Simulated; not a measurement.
# CoTe: parallel and opposed starts

Aim: find out whether CoTe carries moments, and which collinear order costs least.

Calculated with an electronic-structure code; PBE with U = 3.5 eV on Co d; plane-wave spin-polarised DFT, collinear, PAW, self-consistent single point; PAW set soft_1.

The database entry behind the starting cell differs from later determinations by our own check (0.1 to 0.3 % short, probably kX units), so it need not match the best structure at ambient conditions.

## 1. The starting structure

The structure is hexagonal, space group P6_3/mmc (No. 194). Conventional cell: a = 3.886 Å, b = 3.886 Å, c = 5.360 Å, α = 90.00°, β = 90.00°, γ = 120.00°. Co has 6 Te at 2.61 Å and 2 Co at 2.68 Å nearest. Nearest to Te lie 6 Co at 2.61 Å. Farther neighbours and most contacts between anions are not listed.

Coordinates:

```cif
data_structure
_symmetry_space_group_name_H-M 'P 1'
_symmetry_Int_Tables_number 1
_cell_length_a 3.8860
_cell_length_b 3.8860
_cell_length_c 5.3600
_cell_angle_alpha 90.000
_cell_angle_beta 90.000
_cell_angle_gamma 120.000
_cell_volume 70.10
loop_
_atom_site_label
_atom_site_type_symbol
_atom_site_fract_x
_atom_site_fract_y
_atom_site_fract_z
_atom_site_occupancy
Co1 Co 0.00000 0.00000 0.00000 1
Co2 Co 0.00000 0.00000 0.50000 1
Te3 Te 0.33333 0.66667 0.25000 1
Te4 Te 0.66667 0.33333 0.75000 1
```

## 2. Run 1 (ferro ++)

The first start has every moment pointing the same way.

Input file input.yaml:

```yaml
crystal:
  lattice:
    - [3.886, 0.0, 0.0]
    - [-1.943, 3.3653747191, 0.0]
    - [0.0, 0.0, 5.36]
  atoms:
    - { symbol: Co, position: [0.0, 0.0, 0.0], spin: 3.0 }
    - { symbol: Co, position: [0.0, 0.0, 0.5], spin: 3.0 }
    - { symbol: Te, position: [0.3333333333, 0.6666666667, 0.25] }
    - { symbol: Te, position: [0.6666666667, 0.3333333333, 0.75] }
magnetization:
  spin_polarized: true
kpoints:
  mp_grid: { grid: [8, 8, 4] }
hamiltonian:
  xc: pbe
  hubbard:
    sites: [{ species: Co, l: d, u_eff: 3.5 }]
    projectors: ortho-atomic
  pseudopotentials: { kind: paw, paw: { folder: soft_1 } }
scf:
  occupations: { method: fermi_dirac, width: 0.05 }
checkpoint:
  write: ground.run
  compress: false
  write_wavefunctions: false
  write_every: 100000
```

Run with:

```bash
dft run input.yaml --threads 4 --pin off --max-ram 8192MiB --backend cpu --events-out ev --progress --plain --runs-dir out
```

Numbers of over 12 decimals in the logs are rounded to 6 here.

The log of the run:

```text
Engine: dft, aarch64-unknown-linux-gnu
Pseudopotentials: kind: paw
Pseudopotential: Co, paw, valence charge 17, recommended cutoff 420 eV (normal), soft_1/Co.paw
Pseudopotential: Te, paw, valence charge 16, recommended cutoff 420 eV (normal), soft_1/Te.paw
Functional definition: PBE
  parameter kappa = 0.804
  parameter beta = 0.066725
  exchange = pbe_x(kappa = kappa, mu = beta*pi^2/3)
  correlation = pbe_c(beta = beta)
Crystal: 4 atoms, lattice volume = 70.097 Å³
Basis set: ecut = 420 eV, 1397 PW (Γ)
Bands: 44, of which v1, the nominal top of the filled ones, is band 33 counted from 1 (32 counted from 0)
Symmetry: 24 space group operations
Space group: P63/mmc (ITA 194), of the structure as read, at distance tolerance 4.1e-5 Å
Magnetic group: BNS 194.263 (UNI 1493), of the structure as read, at distance tolerance 4.1e-5 Å
k-points: 30 of 256
Non-local potential: Co, projectors of the file, l = 0: 3, l = 1: 2, l = 2: 3, l = 3: 1
Non-local potential: Te, projectors of the file, l = 0: 2, l = 1: 2, l = 2: 2, l = 3: 1
PAW form: soft (Blöchl's): semilocal exchange-correlation on the pseudo side does not see the compensation charge
PAW one-centre angular grid: Co, 590 points (default); XC on 64 Gauss nodes
PAW one-centre angular grid: Te, 590 points (default); XC on 64 Gauss nodes
Initial density: superposition of atomic densities (chi_scale 0.1, normalization cell)
Starting moments: Σ|m| = 6 μB on 2 of 4 sites
Initial wavefunctions: pseudopotential atomic-orbital guess
Functional: x = pbe(κ = 0.804, μ = 0.219515), c = pbe(β = 0.066725)
SCF iter   1: F=—  HF=-24207.920437 eV  |F-HF|=—  |Δ(HF+E_count)|=         —  Δρ=2.14e-1 (↑3.61e-2 ↓2.14e-1)  dr2=2.50e1  dr2_m=9.03e0  M=2.218 μB ∫|m|=2.539 μB  β_m=0.30  ethr=3.10e-3  ⟨swp⟩=9.1  Hψ=12220  notcnv=0  defer=7
preconditioner: auto → Kerker (q_TF=auto, 2.701 Å⁻¹)  [metal: Δε(μ)=0.026 eV  Ē_g=10.852 eV  σ=0.050 eV  W_gap=0.13  n_scr=22 (ndim 8)  ℏωp=24.3 eV  f_vac=0.000  D(μ)=2.88/eV (n_scr^D=22)]
spin=Collinear: Kerker preconditioning applied to the charge; magnetization (m = ρ↑ − ρ↓) channel mixes plain (no charge-response kernel on spin).
SCF iter   2: F=—  HF=-24207.351126 eV  |F-HF|=—  |Δ(HF+E_count)|=   5.69e-1  Δρ=5.83e-2 (↑5.83e-2 ↓5.10e-2)  dr2=1.08e0  dr2_m=1.70e0  M=3.088 μB ∫|m|=3.395 μB  β_m=0.30  ethr=3.10e-3  ⟨swp⟩=3.1  Hψ=5834  notcnv=0  defer=219
SCF iter   3: F=—  HF=-24207.665510 eV  |F-HF|=—  |Δ(HF+E_count)|=   3.14e-1  Δρ=6.46e-2 (↑3.50e-2 ↓6.46e-2)  dr2=1.84e0  dr2_m=1.47e0  M=2.778 μB ∫|m|=3.108 μB  β_m=0.30  ethr=1.64e-3  ⟨swp⟩=2.2  Hψ=4144  notcnv=0  defer=206
SCF iter   4: F=—  HF=-24207.966852 eV  |F-HF|=—  |Δ(HF+E_count)|=   3.01e-1  Δρ=4.76e-2 (↑4.76e-2 ↓2.49e-2)  dr2=2.85e0  dr2_m=1.66e-1  M=3.312 μB ∫|m|=3.669 μB  β_m=1.00  ethr=1.64e-3  ⟨swp⟩=3.0  Hψ=4240  notcnv=0  defer=208
SCF iter   5: F=—  HF=-24208.127946 eV  |F-HF|=—  |Δ(HF+E_count)|=   1.61e-1  Δρ=1.67e-2 (↑1.67e-2 ↓6.54e-3)  dr2=2.15e-1  dr2_m=4.04e-2  M=3.062 μB ∫|m|=3.528 μB  β_m=0.30  ethr=1.64e-3  ⟨swp⟩=2.1  Hψ=3572  notcnv=0  defer=221
SCF iter   6: F=—  HF=-24208.359162 eV  |F-HF|=—  |Δ(HF+E_count)|=   2.31e-1  Δρ=2.06e-2 (↑3.98e-3 ↓2.06e-2)  dr2=1.89e-1  dr2_m=8.56e-2  M=2.869 μB ∫|m|=3.398 μB  β_m=0.30  ethr=3.25e-4  ⟨swp⟩=3.0  Hψ=4116  notcnv=0  defer=221
Mixer restart at iter 6: flushing history
spin-set hold released at iteration 6 (site moments contracting): the magnetisation degrees of freedom join the quasi-Newton model from the next iteration; the mixer history was flushed
SCF iter   7: F=—  HF=-24208.500335 eV  |F-HF|=—  |Δ(HF+E_count)|=   1.41e-1  Δρ=1.11e-2 (↑7.66e-3 ↓1.11e-2)  dr2=1.91e-2  dr2_m=5.24e-2  M=2.840 μB ∫|m|=3.425 μB  β_m=0.58  ethr=2.86e-4  ⟨swp⟩=2.2  Hψ=3785  notcnv=0  defer=225
SCF iter   8: F=—  HF=-24208.766074 eV  |F-HF|=—  |Δ(HF+E_count)|=   2.66e-1  Δρ=2.32e-2 (↑3.72e-3 ↓2.32e-2)  dr2=3.11e-1  dr2_m=7.81e-2  M=2.511 μB ∫|m|=3.348 μB  β_m=0.40  ethr=2.89e-5  ⟨swp⟩=2.5  Hψ=5060  notcnv=0  defer=225
SCF iter   9: F=—  HF=-24208.819789 eV  |F-HF|=—  |Δ(HF+E_count)|=   5.37e-2  Δρ=7.09e-3 (↑6.45e-3 ↓7.09e-3)  dr2=4.97e-3  dr2_m=2.61e-2  M=2.405 μB ∫|m|=3.366 μB  β_m=0.81  ethr=2.89e-5  ⟨swp⟩=2.8  Hψ=5436  notcnv=0  defer=247
[...]
SCF 1 converged in 16 iterations: F = -24208.862389 eV  dr2 = 5.29e-8
  greatest PAW one-centre occupation: 1.002 electrons in one spin orbital (limit 2), on the Co atom at site 1 (counted from 0), in its partial waves of l = 1
Symmetry: 1 space group operations
k-points: 132 of 256 (time reversal used)
[...]
preconditioner: auto → Kerker (q_TF=auto, 2.701 Å⁻¹)  [metal: Δε(μ)=0.042 eV  Ē_g=10.855 eV  σ=0.050 eV  W_gap=0.20  n_scr=22 (ndim 8)  ℏωp=24.3 eV  f_vac=0.000  D(μ)=2.90/eV (n_scr^D=22)]
spin=Collinear: Kerker preconditioning applied to the charge; magnetization (m = ρ↑ − ρ↓) channel mixes plain (no charge-response kernel on spin).
[...]
SCF iter  20: F=—  HF=-24208.862389 eV  |F-HF|=—  |Δ(HF+E_count)|=         —  Δρ=7.06e-5 (↑5.15e-5 ↓7.06e-5)  dr2=6.58e-6  dr2_m=2.15e-7  M=2.321 μB ∫|m|=3.331 μB  β_m=0.46  ethr=5.06e-9  ⟨swp⟩=4.4  Hψ=35263  notcnv=0  defer=825
SCF iter  21: F=—  HF=-24208.862389 eV  |F-HF|=—  |Δ(HF+E_count)|=   5.60e-8  Δρ=2.84e-5 (↑2.84e-5 ↓2.74e-5)  dr2=8.04e-7  dr2_m=1.45e-7  M=2.321 μB ∫|m|=3.331 μB  β_m=0.44  ethr=5.06e-9  ⟨swp⟩=2.0  Hψ=21881  notcnv=0  defer=825
SCF iter  22: F=—  HF=-24208.862389 eV  |F-HF|=—  |Δ(HF+E_count)|=   3.16e-9  Δρ=2.92e-5 (↑8.97e-6 ↓2.92e-5)  dr2=5.31e-7  dr2_m=1.18e-7  M=2.321 μB ∫|m|=3.331 μB  β_m=0.69  ethr=1.22e-9  ⟨swp⟩=2.0  Hψ=18697  notcnv=0  defer=825
SCF iter  23: F=—  HF=-24208.862389 eV  |F-HF|=—  |Δ(HF+E_count)|=   5.54e-7  Δρ=1.38e-5 (↑1.30e-5 ↓1.38e-5)  dr2=2.02e-7  dr2_m=3.61e-8  M=2.322 μB ∫|m|=3.331 μB  β_m=0.79  ethr=8.04e-10  ⟨swp⟩=2.0  Hψ=16405  notcnv=0  defer=825
SCF iter  24: F=-24208.862389 eV  HF=-24208.862389 eV  |F-HF|=3.17e-8  |Δ(HF+E_count)|=   1.84e-7  Δρ=6.25e-6 (↑4.68e-6 ↓6.25e-6)  dr2=2.65e-8  dr2_m=8.54e-9  M=2.322 μB ∫|m|=3.331 μB  ethr=1.52e-10  ⟨swp⟩=3.0  Hψ=25607  notcnv=0
SCF 2 converged in 24 iterations: F = -24208.862389 eV  dr2 = 2.65e-8
an SCF from ferromagnetic starting moments (3.00, 3.00, 0.00, 0.00 Bohr magnetons, atom by atom) closed no lower than the state that the run had reached (+0.00 meV in free energy), which stands; the SCF set out from the atoms and, under a Hubbard term, can stand on another filling of the shells than the run's state, so that by this SCF it is not known whether that order lies lower
Symmetry: 8 space group operations
k-points: 63 of 256
Initial density: read from a saved state, or passed on in memory by an earlier SCF of this step, an earlier step, the calling program or the single point that the run made first
Starting moments: Σ|m| = 6 μB on 2 of 4 sites; this step starts from the density that it was given
iter 1 solved again at ethr=9.75e-11 eV; its pass at ethr=1.52e-6 eV (dr2=6.43e-8 eV) is discarded
SCF iter   1: F=—  HF=-24208.862389 eV  |F-HF|=—  |Δ(HF+E_count)|=         —  Δρ=4.70e-6 (↑3.44e-6 ↓4.70e-6)  dr2=5.30e-8  dr2_m=1.19e-9  M=2.322 μB ∫|m|=3.331 μB  ethr=9.75e-11  ⟨swp⟩=1.3  Hψ=60452  notcnv=0
preconditioner: auto → Kerker (q_TF=auto, 2.701 Å⁻¹)  [metal: Δε(μ)=0.057 eV  Ē_g=10.394 eV  σ=0.050 eV  W_gap=0.28  n_scr=22 (ndim 8)  ℏωp=24.3 eV  f_vac=0.007  D(μ)=1.58/eV (n_scr^D=8)]
spin=Collinear: Kerker preconditioning applied to the charge; magnetization (m = ρ↑ − ρ↓) channel mixes plain (no charge-response kernel on spin).
SCF iter   2: F=—  HF=-24208.852446 eV  |F-HF|=—  |Δ(HF+E_count)|=   9.94e-3  Δρ=2.53e-3 (↑2.11e-3 ↓2.53e-3)  dr2=1.21e-2  dr2_m=1.21e-4  M=2.340 μB ∫|m|=3.334 μB  ethr=1.52e-6  ⟨swp⟩=1.2  Hψ=21532  notcnv=0
SCF iter   3: F=—  HF=-24208.862368 eV  |F-HF|=—  |Δ(HF+E_count)|=   9.92e-3  Δρ=1.14e-4 (↑5.05e-5 ↓1.14e-4)  dr2=1.54e-5  dr2_m=2.26e-6  M=2.322 μB ∫|m|=3.332 μB  ethr=1.52e-6  ⟨swp⟩=1.0  Hψ=12134  notcnv=0
SCF iter   4: F=-24208.862389 eV  HF=-24208.862389 eV  |F-HF|=2.62e-9  |Δ(HF+E_count)|=   2.18e-5  Δρ=1.77e-6 (↑6.88e-7 ↓1.77e-6)  dr2=2.35e-9  dr2_m=4.89e-10  M=2.322 μB ∫|m|=3.331 μB  ethr=1.52e-10  ⟨swp⟩=1.7  Hψ=12133  notcnv=0
SCF 3 converged in 4 iterations: F = -24208.862389 eV  dr2 = 2.35e-9
an SCF along what the orbitals of the run's state read of its open shells (or to have them read: on a GPU, or by another smearing), with 16 of the crystal's symmetry operations given up (63 k-points in place of 30), reached no lower state that the run goes on to. This is no proof of a minimum
SCF converged after 16 iterations
Magnetization: 2.3218 μB (34.1609 up, 31.8391 down)
Absolute magnetization: 3.3308 μB (∫|ρ↑−ρ↓|, with the PAW one-centre terms)
Spin contamination: 0.4301 ħ² per cell (⟨S²⟩ above its minimum at these occupations)
Per-site moments (μB) at R_I (Å): [(1.400194, 1.077981), (1.400194, 1.077981), (-0.140611, 1.077981), (-0.140611, 1.077981)]
Free energy (F): -24208.862389 eV
Harris-Foulkes:  -24208.862389 eV  (|F-HF|=7.18e-9)
Internal energy: -24208.849427 eV  (E = F + TS)
E sigma→0 (E₀):  -24208.855908 eV
Entropy (-TS):   -0.012963 eV (-3.241 meV/atom)
Fermi energy:    15.485653 eV
--- Per-component energies (eV) ---
  E_band       = -921.422539
  E_kinetic    = 940.694002
  E_local      = -9042.371177  (includes V_loc(G=0)·N_el)
  E_nonlocal   = 1023.787195
  E_hartree    = 4280.554103
  E_xc         = -430.205531
  E_vxc        = -442.622143  (∫ρ·V_xc dr)
  E_hubbard    = 2.598126  (on-site DFT+U / exact-exchange correction)
  E_vhub       = -22.766245  (the Hubbard potential's part of the band-sum identity)
  E_paw        = -12507.717402  (= ΣΔE_a)
  E_vpaw       = -1939.254493  (= ΣTr[D̂ρ^β])
  E_aug_tail   = 0.000130  (compensation charges beyond the density's cutoff)
  E_ewald      = -8476.188872
  E_smearing   = -0.012963  (= −TS)
  E_closure    = -0.000000  (closes the sum)
  Σ components = -24208.862389   (vs F -24208.862389, Δ=0.00e0)
Occupation matrices written to <dir>
```

It took 87 s on 4 threads of Arm Neoverse V1, shared host; peak memory 1.4 GiB; 5.6 min of CPU time.

The column dr2 measures how far the density is from self-consistency, as an energy; F and HF (Harris–Foulkes) agree once it is small.

Site moment by atom:

```csv
atom,site moment (μB)
Co1,1.40
Co2,1.40
Te3,-0.14
Te4,-0.14
```

The run ends ferromagnetic, with moments up to 1.40 μB.

## 3. Run 2 (antiferro q=(0,1/2,0) +−−+)

Wavevectors q are in fractions of the reciprocal vectors of the first cell as typed.

Now an order with opposed moments, at the same cutoff and smearing.

The shells start from the occupation matrices of the lowest run so far, in the hope that the orders share one orbital state.

This order needs a doubled cell of 8 atoms.

Input file input.yaml:

```yaml
crystal:
  lattice:
    - [3.886, 0.0, 0.0]
    - [-3.886, 6.7307494382, 0.0]
    - [0.0, 0.0, 5.36]
  atoms:
    - { symbol: Co, position: [0.0, 0.0, 0.0], spin: 3.0 }
    - { symbol: Co, position: [0.0, 0.5, 0.0], spin: -3.0 }
    - { symbol: Co, position: [0.0, 0.0, 0.5], spin: -3.0 }
    - { symbol: Co, position: [0.0, 0.5, 0.5], spin: 3.0 }
    - { symbol: Te, position: [0.3333333333, 0.3333333334, 0.25] }
    - { symbol: Te, position: [0.3333333333, 0.8333333333, 0.25] }
    - { symbol: Te, position: [0.6666666667, 0.1666666666, 0.75] }
    - { symbol: Te, position: [0.6666666667, 0.6666666666, 0.75] }
magnetization:
  spin_polarized: true
kpoints:
  mp_grid: { grid: [8, 4, 4] }
hamiltonian:
  xc: pbe
  hubbard:
    occupation_matrices:
      a0_more:
        matrix:
          - [0.9441, 0.0, 0.0, 0.0, 0.0]
          - [0.0, 0.9414, 0.0, 0.0, -0.0295]
          - [0.0, 0.0, 0.9414, -0.0295, 0.0]
          - [0.0, 0.0, -0.0295, 0.9372, 0.0]
          - [0.0, -0.0295, 0.0, 0.0, 0.9372]
      a0_less:
        matrix:
          - [0.947, 0.0, 0.0, 0.0, 0.0]
          - [0.0, 0.4527, 0.0, 0.0, -0.3485]
          - [0.0, 0.0, 0.4527, -0.3485, 0.0]
          - [0.0, 0.0, -0.3485, 0.7178, 0.0]
          - [0.0, -0.3485, 0.0, 0.0, 0.7178]
      a1_more:
        matrix:
          - [0.9441, 0.0, 0.0, 0.0, 0.0]
          - [0.0, 0.9414, 0.0, 0.0, 0.0295]
          - [0.0, 0.0, 0.9414, 0.0295, 0.0]
          - [0.0, 0.0, 0.0295, 0.9372, 0.0]
          - [0.0, 0.0295, 0.0, 0.0, 0.9372]
      a1_less:
        matrix:
          - [0.947, 0.0, 0.0, 0.0, 0.0]
          - [0.0, 0.4527, 0.0, 0.0, 0.3485]
          - [0.0, 0.0, 0.4527, 0.3485, 0.0]
          - [0.0, 0.0, 0.3485, 0.7178, 0.0]
          - [0.0, 0.3485, 0.0, 0.0, 0.7178]
    sites:
      - { site: 0, l: d, u_eff: 3.5, starting_ns: [{ spin: up, occupation_matrix: a0_more }, { spin: down, occupation_matrix: a0_less }] }
      - { site: 1, l: d, u_eff: 3.5, starting_ns: [{ spin: up, occupation_matrix: a0_less }, { spin: down, occupation_matrix: a0_more }] }
      - { site: 2, l: d, u_eff: 3.5, starting_ns: [{ spin: up, occupation_matrix: a1_less }, { spin: down, occupation_matrix: a1_more }] }
      - { site: 3, l: d, u_eff: 3.5, starting_ns: [{ spin: up, occupation_matrix: a1_more }, { spin: down, occupation_matrix: a1_less }] }
    projectors: ortho-atomic
  pseudopotentials: { kind: paw, paw: { folder: soft_1 } }
scf:
  occupations: { method: fermi_dirac, width: 0.05 }
  lower_state_search: "off"
checkpoint:
  write: ground.run
  compress: false
  write_wavefunctions: false
  write_every: 100000
```

The log of the run:

```text
[...]
Crystal: 8 atoms, lattice volume = 140.195 Å³
Basis set: ecut = 420 eV, 2759 PW (Γ)
Bands: 87, of which v1, the nominal top of the filled ones, is band 66 counted from 1 (65 counted from 0)
Symmetry: 8 space group operations
[...]
k-points: 39 of 128
[...]
Starting moments: Σ|m| = 12 μB on 4 of 8 sites
Starting magnetic order: antiferromagnet; a translation exchanges its spin sublattices: spin-degenerate at every k-point
[...]
SCF iter   1: F=—  HF=-48420.762039 eV  |F-HF|=—  |Δ(HF+E_count)|=         —  Δρ=1.53e-1 (↑1.53e-1 ↓1.53e-1)  dr2=4.82e1  dr2_m=1.80e1  M=0.000 μB ∫|m|=5.384 μB  β_m=0.30  ethr=3.10e-3  ⟨swp⟩=5.7  Hψ=13059  notcnv=0  defer=233
[...]
SCF iter  17: F=-48417.593807 eV  HF=-48417.593807 eV  |F-HF|=2.78e-9  |Δ(HF+E_count)|=   4.46e-7  Δρ=2.07e-6 (↑2.07e-6 ↓2.07e-6)  dr2=1.13e-8  dr2_m=2.41e-9  M=0.000 μB ∫|m|=6.724 μB  ethr=7.58e-11  ⟨swp⟩=3.0  Hψ=8001  notcnv=0
SCF 1 converged in 17 iterations: F = -48417.593807 eV  dr2 = 1.13e-8
[...]
SCF converged after 17 iterations
Magnetization: 0.0000 μB (66.0000 up, 66.0000 down)
Absolute magnetization: 6.7284 μB (∫|ρ↑−ρ↓|, with the PAW one-centre terms)
[...]
Per-site moments (μB) at R_I (Å): [(1.452401, 1.077981), (-1.452401, 1.077981), (-1.452401, 1.077981), (1.452401, 1.077981), (9.251764926623329e-17, 1.077981), (-1.551834088817567e-16, 1.077981), (-6.110758161015747e-18, 1.077981), (6.048180506717363e-17, 1.077981)]
Free energy (F): -48417.593807 eV
[...]
Internal energy: -48417.579240 eV  (E = F + TS)
E sigma→0 (E₀):  -48417.586523 eV
Entropy (-TS):   -0.014567 eV (-1.821 meV/atom)
Fermi energy:    15.459252 eV
[...]
--- Specified on-site occupations, and those of the state reported ---
  electrons in the specified blocks: 31.9572 specified, 32.0232 found
  site 1 (l=d) ↑: largest change of an orbital's occupation 0.0669; electrons 3.2880 specified, 3.2794 found; spectral distance 0.0615
[...]
site 0 (l=d) ↓: largest change of an orbital's occupation 0.0669; electrons 3.2880 specified, 3.2794 found; spectral distance 0.0615
[...]
Occupation matrices written to <dir>
```

The job ended after 16 s (4 threads; peak memory 1 GiB).

Site moment by atom:

```csv
atom,site moment (μB)
Co1,1.45
Co2,-1.45
Co3,-1.45
Co4,1.45
Te5,0.00
Te6,0.00
Te7,0.00
Te8,0.00
```

The run ends antiferromagnetic, with moments up to 1.45 μB, 16.4 meV an atom above the first run in free energy.

## 4. Run 3 (antiferro +−)

A self-consistent run from these starting moments shows which magnetic state they lead to.

The shells start from the occupation matrices of the lowest run so far, in the hope that the orders share one orbital state.

Input file input.yaml:

```yaml
crystal:
  lattice:
    - [3.886, 0.0, 0.0]
    - [-1.943, 3.3653747191, 0.0]
    - [0.0, 0.0, 5.36]
  atoms:
    - { symbol: Co, position: [0.0, 0.0, 0.0], spin: 3.0 }
    - { symbol: Co, position: [0.0, 0.0, 0.5], spin: -3.0 }
    - { symbol: Te, position: [0.3333333333, 0.6666666667, 0.25] }
    - { symbol: Te, position: [0.6666666667, 0.3333333333, 0.75] }
magnetization:
  spin_polarized: true
kpoints:
  mp_grid: { grid: [8, 8, 4] }
hamiltonian:
  xc: pbe
  hubbard:
    occupation_matrices:
      a0_more:
        matrix:
          - [0.9441, 0.0, 0.0, 0.0, 0.0]
          - [0.0, 0.9414, 0.0, 0.0, -0.0295]
          - [0.0, 0.0, 0.9414, -0.0295, 0.0]
          - [0.0, 0.0, -0.0295, 0.9372, 0.0]
          - [0.0, -0.0295, 0.0, 0.0, 0.9372]
      a0_less:
        matrix:
          - [0.947, 0.0, 0.0, 0.0, 0.0]
          - [0.0, 0.4527, 0.0, 0.0, -0.3485]
          - [0.0, 0.0, 0.4527, -0.3485, 0.0]
          - [0.0, 0.0, -0.3485, 0.7178, 0.0]
          - [0.0, -0.3485, 0.0, 0.0, 0.7178]
      a1_more:
        matrix:
          - [0.9441, 0.0, 0.0, 0.0, 0.0]
          - [0.0, 0.9414, 0.0, 0.0, 0.0295]
          - [0.0, 0.0, 0.9414, 0.0295, 0.0]
          - [0.0, 0.0, 0.0295, 0.9372, 0.0]
          - [0.0, 0.0295, 0.0, 0.0, 0.9372]
      a1_less:
        matrix:
          - [0.947, 0.0, 0.0, 0.0, 0.0]
          - [0.0, 0.4527, 0.0, 0.0, 0.3485]
          - [0.0, 0.0, 0.4527, 0.3485, 0.0]
          - [0.0, 0.0, 0.3485, 0.7178, 0.0]
          - [0.0, 0.3485, 0.0, 0.0, 0.7178]
    sites:
      - { site: 0, l: d, u_eff: 3.5, starting_ns: [{ spin: up, occupation_matrix: a0_more }, { spin: down, occupation_matrix: a0_less }] }
      - { site: 1, l: d, u_eff: 3.5, starting_ns: [{ spin: up, occupation_matrix: a1_less }, { spin: down, occupation_matrix: a1_more }] }
    projectors: ortho-atomic
  pseudopotentials: { kind: paw, paw: { folder: soft_1 } }
scf:
  occupations: { method: fermi_dirac, width: 0.05 }
  lower_state_search: "off"
checkpoint:
  write: ground.run
  compress: false
  write_wavefunctions: false
  write_every: 100000
```

The log of the run:

```text
[...]
Crystal: 4 atoms, lattice volume = 70.097 Å³
Basis set: ecut = 420 eV, 1397 PW (Γ)
Bands: 44, of which v1, the nominal top of the filled ones, is band 33 counted from 1 (32 counted from 0)
Symmetry: 12 space group operations
[...]
k-points: 35 of 256
[...]
Starting moments: Σ|m| = 6 μB on 2 of 4 sites
[...]
Free energy (F): -24208.402992 eV
[...]
Internal energy: -24208.379030 eV  (E = F + TS)
E sigma→0 (E₀):  -24208.391011 eV
Entropy (-TS):   -0.023962 eV (-5.991 meV/atom)
Fermi energy:    15.384926 eV
[...]
--- Specified on-site occupations, and those of the state reported ---
  electrons in the specified blocks: 15.9786 specified, 16.0320 found
[...]
Occupation matrices written to <dir>
[key lines of the parts left out:]
SCF converged after 17 iterations
Magnetization: 0.0000 μB (33.0000 up, 33.0000 down)
```

It took 5.5 s on 4 threads; peak memory 0.49 GiB; 21 s of CPU time.

Site moment by atom:

```csv
atom,site moment (μB)
Co1,1.35
Co2,-1.35
Te3,0.00
Te4,0.00
```

The run ends antiferromagnetic, with moments up to 1.35 μB, 115 meV an atom above the first run in free energy.

(Continued in part 2 of 2.)

[Logs and program files are shortened in this print: banners, set-up blocks, solver, clock and traceback lines can be left out without a mark of their own.]

[Logs are printed without paths, hosts, clocks, repeated set-up lines and the standing remarks that a program may print on its own settings, such as how far it seeks lower states.]

[Hosts, paths, dates, database ids (printed as entryN), source tags and the programs' standing remarks are cut or masked in the printed files.]

[Where a cell is said to come from a database of computed structures, the database is the Materials Project.]
